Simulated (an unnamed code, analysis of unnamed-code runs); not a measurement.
# Migration in TaAlO4 (C2/m): V_O hop (2.5 Å), charge +2, part 2 of 4

Aim: the barrier of one jump in TaAlO4 (C2/m) at charge +2: V_O hop (2.5 Å). The model is a cell of 48 host atoms with 1 O taken out; O is the atom that moves.

unnamed code; plane-wave PAW DFT, LDA; nudged elastic band between two relaxed defect structures at fixed charge in a uniform background.

So far: The structure; Relaxation of the start point, charge +2.

### 3. Relaxation of the end point, charge +2

Level of this step: plane-wave PAW DFT, LDA; relaxation of all atoms of a defect supercell at fixed charge in a uniform background (unnamed code).

The end point is relaxed in the same cell and settings, so that the two energies compare.

Contents of qp2.end/input.yaml:

```yaml
crystal:
  lattice:
    - [-1.95138911, 3.74990733, 6.0985647]
    - [10.10038375, 0.0, 6.1005977]
    - [12.05177286, 3.74990733, 0.00203299]
  atoms:
    - { symbol: Ta, position: [0.06302152, 0.16895866, 0.43697848] }
    - { symbol: Ta, position: [0.06302152, 0.16895866, 0.93697848] }
    - { symbol: Ta, position: [0.56302152, 0.66895866, 0.43697848] }
[... 2 atom lines left out ...]
    - { symbol: Ta, position: [0.43697848, 0.33104134, 0.56302152] }
[... 3 atom lines left out ...]
    - { symbol: Al, position: [0.31007227, 0.51089678, 0.68992773] }
[... 4 atom lines left out ...]
    - { symbol: Al, position: [0.68992773, 0.48910322, 0.31007227] }
[... 1 atom line left out ...]
    - { symbol: O, position: [0.27995597, 0.92200693, 0.22004403] }
[... 2 atom lines left out ...]
    - { symbol: O, position: [0.77995597, 0.42200693, 0.72004403] }
    - { symbol: O, position: [0.22004403, 0.57799307, 0.27995597] }
[... 2 atom lines left out ...]
    - { symbol: O, position: [0.72004403, 0.07799307, 0.77995597] }
[... 5 atom lines left out ...]
    - { symbol: O, position: [0.403509, 0.461323, 0.596491] }
[... 2 atom lines left out ...]
    - { symbol: O, position: [0.30752488, 0.16616639, 0.69247512] }
[... 8 atom lines left out ...]
    - { symbol: O, position: [0.56023121, 0.29760417, 0.43976879] }
[... 2 atom lines left out ...]
    - { symbol: O, position: [0.43976879, 0.70239583, 0.56023121] }
[... 1 atom line left out ...]
    - { symbol: O, position: [0.93976879, 0.20239583, 0.56023121] }
total_charge: 2
basis:
  ecutwfc: 420
  xc_grid: 2
hamiltonian:
  xc: lda
kpoints:
  mp_grid: { grid: [1, 1, 1] }
scf:
  occupations: { method: fixed }
  max_iter: 60
output:
  forces: true
relax:
  f_tol: 0.02
  max_steps: 70
  random_displacement: { amplitude: 0.03, seed: 3757 }
```

Started as:

```sh
$ dft run input.yaml --threads 4 --pin off --max-ram 7536MiB --backend cpu --events-out ev --progress --plain --runs-dir out
```

Numbers of over 12 decimals in the logs are rounded to 6 here.

The log of the run:

```text
[...]
Crystal: 47 atoms, lattice volume = 551.255 Å³
Basis set: ecut = 420 eV, 10815 PW (Γ), exchange–correlation on 100×160×180 points (8 copies of the dense FFT grid, shifted against one another)
Bands: 203, of which v1, the nominal top of the filled ones, is band 156 counted from 1 (155 counted from 0)
Symmetry: 1 space group operations
k-points: 1
[...]
SCF iter   1: F=—  HF=-98856.177129 eV  |F-HF|=—  |Δ(HF+E_count)|=         —  Δρ=1.86e-2  dr2=7.08e0  ethr=1.77e-3  ⟨swp⟩=6.0  Hψ=744  notcnv=0  defer=45
[...]
SCF iter  10: F=-98853.993018 eV  HF=-98853.993018 eV  |F-HF|=6.64e-7  |Δ(HF+E_count)|=   2.91e-7  Δρ=1.79e-5  dr2=2.27e-6  ethr=3.21e-9  ⟨swp⟩=4.0  Hψ=604  notcnv=0
SCF 1 converged in 10 iterations: F = -98853.993018 eV  dr2 = 2.27e-6
[...]
--- Relaxed structure (8 steps of the walk, 8 accepted, 0 SCFs on fresh bases) ---
  F+E_penalty+E_count = -98856.71446996 eV   max|allowed force component| = 1.355e-2 eV/Å
  atoms:
    - { symbol: Ta, position: [0.069285, 0.162171, 0.440841] }
    - { symbol: Ta, position: [0.067635, 0.166871, 0.932995] }
    - { symbol: Ta, position: [0.556453, 0.682806, 0.444157] }
[...]
- { symbol: Ta, position: [0.426713, 0.314810, 0.573979] }
[...]
- { symbol: Al, position: [0.309372, 0.507703, 0.691295] }
[...]
- { symbol: Al, position: [0.699910, 0.479030, 0.300738] }
    [... 1 atom left out ...]
    - { symbol: O, position: [0.278572, 0.921765, 0.217185] }
[...]
- { symbol: O, position: [0.783454, 0.416868, 0.722025] }
    - { symbol: O, position: [0.215278, 0.575991, 0.286304] }
    [... 2 atoms left out ...]
    - { symbol: O, position: [0.714383, 0.076902, 0.785391] }
    [... 5 atoms left out ...]
    - { symbol: O, position: [0.424827, 0.473638, 0.575775] }
    [... 14 atoms left out ...]
    - { symbol: O, position: [0.448085, 0.717301, 0.552587] }
    [... 2 atoms left out ...]
[key lines of the parts left out:]
SCF converged after 7 iterations
Free energy (F): -98856.714470 eV
Fermi energy:    6.502241 eV
```

It took 20 s on 4 threads of Arm Neoverse V2, shared host; peak memory 0.66 GiB.

Relaxation path:

```
step  energy less that of the first step (eV)  largest force component (eV/Å)
   1                                   0.0000                          4.1117
   2                                  -2.0849                          1.6121
   3                                  -2.5397                          1.3245
   4                                  -2.6763                          0.7473
   5                                  -2.7105                          0.2362
   6                                  -2.7198                          0.0532
   7                                  -2.7212                          0.0340
   8                                  -2.7215                          0.0135
```

The atoms that moved most (Å, from the sites as typed, ahead of the random displacement, the mean shift of all atoms taken out):

```
atom      dx     dy      dz  length
 O30  -0.164  0.000   0.210   0.266
 Ta3   0.242  0.000   0.049   0.247
 O34   0.213  0.000  -0.115   0.242
Al15  -0.231  0.000   0.004   0.231
 O37  -0.158  0.000   0.021   0.160
 Ta6  -0.009  0.000  -0.157   0.157
 O45   0.045  0.000   0.146   0.153
 O42   0.122  0.000   0.088   0.150
```

Neighbours of O30 at the end:

```
atom  distance (Å)
 Ta6         1.890
Al10         2.023
 Ta3         2.096
 O20         2.686
 O17         2.686
 O45         2.686
 O37         2.806
 O21         2.849
 O24         2.849
```

This step gave:

```yaml
free_energy: -98856.7145 eV
largest_move_from_the_ideal_geometry_of_this_structure_a_common_shift_of_the_far_atoms_taken_out: 0.2739 Å
```

The relaxation gained 2.721 eV and ended with a largest force component of 0.014 eV/Å. The end lies within 1 meV of the start.

[end of part 2 of 4]

[Logs are printed without paths, hosts, clocks, repeated set-up lines and the standing remarks that a program may print on its own settings, such as how far it seeks lower states.]

[Hosts, paths, dates, database ids (printed as entryN), source tags and the programs' standing remarks are cut or masked in the printed files.]
